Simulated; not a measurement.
## SnO (Romarchite, P4/nmm): energy less the reference against volume, fitted and tested on a withheld row

System: SnO (Romarchite, P4/nmm), 2 O and 2 Sn in the cell. From the study “SnO (Romarchite, P4/nmm): zone-centre modes under pressure”.

Method: DFT PBE+D3(BJ), scalar-relativistic, plane waves, PAW; PAW set soft_1. Settings shared by all rows: cutoff 420 eV. Spin-orbit coupling is left out, which can matter for the heavy elements here. Only the zone centre was solved, so an instability at another wavevector cannot show here.

Each row is one cell with its response, relaxed at fixed volume as far as symmetry leaves anything free; energies are extrapolated to zero smearing, and E0 is that at rest; shape and atoms are relaxed in each cell where symmetry leaves them free.

Computed values, one withheld:

```
volume (Å³/atom)  energy less the reference (meV/atom)
          15.765                                 24.03
          16.115                                 14.61
          16.466                                  7.80
          16.816                                     ?
          17.166                                  0.77
          17.342                                  0.19
          17.517                                  0.00
          17.867                                  0.67
          18.217                                  2.55
          18.568                                  5.41
```

**Question.** What energy less the reference should the row at volume = 16.816 Å³/atom hold? Fit a suitable law to the other rows.

**Law.** Energy against volume follows the Birch–Murnaghan form, which is a polynomial in the Eulerian strain: third order, a cubic in t = (V/17.342)^(−2/3) − 1. In symbols, E = c0 + c1 t + c2 t² + c3 t³, with energy less the reference in meV/atom.

**Fit.** Least squares on 9 rows gives c0 = 0.20848, c1 = 58.9592, c2 = 4235.74 and c3 = 6121.6.

| volume (Å³/atom) | t | computed | fit | computed − fit |
| --- | --- | --- | --- | --- |
| 15.765 | 0.065623 | 24.03 | 24.048 | -0.018 |
| 16.115 | 0.050137 | 14.61 | 14.583 | 0.027 |
| 16.466 | 0.03516 | 7.80 | 7.784 | 0.016 |
| 17.166 | 0.0068236 | 0.77 | 0.810 | -0.040 |
| 17.342 | 0 | 0.19 | 0.208 | -0.018 |
| 17.517 | -0.0066713 | 0.00 | 0.002 | -0.002 |
| 17.867 | -0.019686 | 0.67 | 0.643 | 0.027 |
| 18.217 | -0.032283 | 2.55 | 2.514 | 0.036 |
| 18.568 | -0.044518 | 5.41 | 5.438 | -0.028 |

The slope vanishes at t = -0.007068, so the minimum lies at V = 17.342 × (1 + t)^(−3/2) = 17.53 Å³/atom. There B = V d²E/dV² = (4/9)(1 + t)² (d²E/dt²) / V = 32.9 GPa.

**Prediction.** At volume = 16.816 Å³/atom, t = 0.020746, so the law predicts 3.309 meV/atom. The computed value is 3.28 meV/atom, 0.029 below the prediction. The row lies between fitted rows, so this is an interpolation. The miss is about equal to the rms residual of the fit, 0.026.

Measured cost of this study's runs, whether or not they are used above (PBE+D3(BJ), SnO, 4 atoms, cutoff 420 eV), all on 8 threads of Arm Neoverse V1, shared host:

| run | k-mesh | runs | wall time |
| --- | --- | --- | --- |
| cell relaxation | 10×10×8 | 1 | 9.1 s |
| cell relaxation | 12×12×10 | 11 | 9.5 to 20 s each |
| DFPT phonons | 12×12×10 | 10 | 34 to 39 s each |

[Logs are printed without paths, hosts, clocks, repeated set-up lines and the standing remarks that a program may print on its own settings, such as how far it seeks lower states.]

[Hosts, paths, dates, database ids (printed as entryN), source tags and the programs' standing remarks are cut or masked in the printed files.]
